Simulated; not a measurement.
# Ewald energy and pressure of the pseudo-ions in body-centred cubic molybdenum, by the ion-sphere model

I want a hand check on the Ewald term in a plane-wave run on bcc molybdenum. It is one of the largest entries in the energy balance, and it depends on only three things: the valence charge of the pseudo-ion, the volume and the lattice. If I can reproduce it, the first two have been read correctly. I also want the pressure it exerts, to see how much the other terms must balance.

## What the term contains

In a periodic crystal the average, G = 0, parts of the ion-ion, ion-electron and electron-electron energies each diverge. For a neutral cell the divergences cancel, and the code drops them. What remains of the ion-ion energy is that of point charges Ze in a uniform background of opposite charge:

E = (ion-ion + ion-background + background-background energy) / number of atoms

The real electrons are not uniform; their departure from uniformity is counted in the Hartree and ion-electron terms.

## From the lattice to one sphere

Each ion owns one Wigner-Seitz cell, which is neutral. I replace it by a sphere of the same volume:

r_s = (3V_a/4π)^(1/3)

The bcc cell is a truncated octahedron, compact enough to make this reasonable. A neutral, spherically symmetric charge has no field outside itself, so I let the spheres not interact. This is the second approximation, because equal-volume spheres on a lattice overlap a little and leave gaps.

Two energies remain. The background has Z electron charges spread evenly through the sphere. Integrating its attraction to the central ion over shells gives

E₁ = −(3/2) Z²e²/(4πε₀r_s)

Building up the background shell by shell against its own repulsion gives

E₂ = +(3/5) Z²e²/(4πε₀r_s)

and the sum is

E = −(9/10) Z²e²/(4πε₀r_s)

Since r_s grows as V_a^(1/3), E varies as V_a^(−1/3), and

P = −dE/dV_a = E/(3V_a)

## Numbers

The volume comes from the relaxation listed below, whose starting structure was taken from the Crystallography Open Database. The charge of 14 e means that the 4s and 4p electrons are treated as valence, along with the outer six.

| quantity | symbol | value | unit | origin |
| --- | --- | --- | --- | --- |
| volume an atom | V_a | 15.645 | Å³ | computed [1] |
| valence charge of the Mo pseudo-ion | Z | 14 | e | property of the data set used in the run |

[1] Computed: unnamed code, plane-wave PAW DFT, r2SCAN; relaxation of a reference phase for chemical potentials.

Constants: e^2/4πε_0 = 14.4 eV Å; 160.22 GPa per eV/Å³.

The runs behind the computed values (settings):

| task | program | k mesh | cutoff | occupations | volume an atom (Å³) |
| --- | --- | --- | --- | --- | --- |
| relaxation | unnamed code | 17×17×17 | 500 eV | fermi-dirac 0.05 eV | 15.645 |

Radius of the sphere:

r_s = (3 × 15.645 Å³ / 4π)^(1/3) = 1.5515 Å

Attraction of the ion to its background:

E₁ = −1.5 × 14² × 14.4 eV Å / 1.5515 Å = −2728.7 eV

Self-energy of the background:

E₂ = 0.6 × 14² × 14.4 eV Å / 1.5515 Å = 1091.5 eV

Electrostatic energy an atom:

E = −2728.7 eV + 1091.5 eV = −1637.2 eV

Pressure, with 1 eV/Å³ = 160.22 GPa:

P = −1637.2 eV / (3 × 15.645 Å³) × 160.22 GPa/(eV/Å³) = −5589 GPa

The negative sign means that this term pulls the crystal together.

| quantity | by hand | reference | unit | hand value less reference |
| --- | --- | --- | --- | --- |
| electrostatic energy an atom, against the Ewald sum of the run | −1637.2 | −1629.7 (a) | eV | −7.5 (−0.5 %) |

(a) Full calculation, as in [1].

## Reading the comparison

The reference is the exact lattice sum for the same charge and volume, so the density functional has no part in the miss. My estimate is too low by 7.5 eV, or 0.5 %. Rounding accounts for about a tenth of an eV at most; the rest is the price of the sphere. A valence charge wrong by one electron would have shifted the energy by about a seventh, so the check on Z is a sharp one.

The sign of the miss can be shown. I smear each ion into a uniform ball of radius r_s. The energy of balls and background together, self-energies included, is a field energy and cannot be negative. To return to point ions I make three corrections, the first two in units of Z²e²/(4πε₀r_s):

- I remove the self-energy of each ball, which is 3/5.
- I subtract 3/10, because an ion's energy in the uniform background is higher by that amount when averaged over the ball than at its centre.
- Where balls overlap, I add energy, because overlapping balls repel each other less than point charges do.

The first two make exactly −9/10, and everything left over is positive or zero. The ion-sphere value is therefore a lower bound, known as the Lieb-Narnhofer bound, and the lattice sum lies above it as it must.

## What the pressure means

The lattice sum also scales as one over length, so its pressure is smaller in magnitude than mine by the same half per cent. Neither pressure could be measured. With only the outer six electrons as valence, the term would fall to less than a fifth at the same volume, though the metal would be the same. Only the sum with the Hartree and ion-electron terms is free of the G = 0 convention.

That sum is much gentler. Most of the 14 electrons sit close to their own ion and nearly neutralise it. If I move such atoms apart with their clouds held rigid, the total electrostatic energy hardly changes, so the other electrostatic terms must cancel most of the Ewald pressure. At the equilibrium volume the kinetic and exchange-correlation energies balance the rest.

The model is good enough to catch a wrong charge or volume, but useless for choosing a crystal structure. Its error of several eV far exceeds the usual energy differences between structures, and it gives every one-atom lattice of the same volume the same energy.

A neighbouring quantity is the Ewald energy of hypothetical face-centred cubic molybdenum at this atomic volume. The ion-sphere law predicts no change at all, so the difference between the two lattice sums would test how much the shape of the cell matters once its volume is fixed.

Cost of the run (cell relaxation, r2SCAN, Mo, 1 atom, k-mesh 17×17×17, cutoff 500 eV): 21 s of wall time on 1 thread of Arm Neoverse V2, shared host.
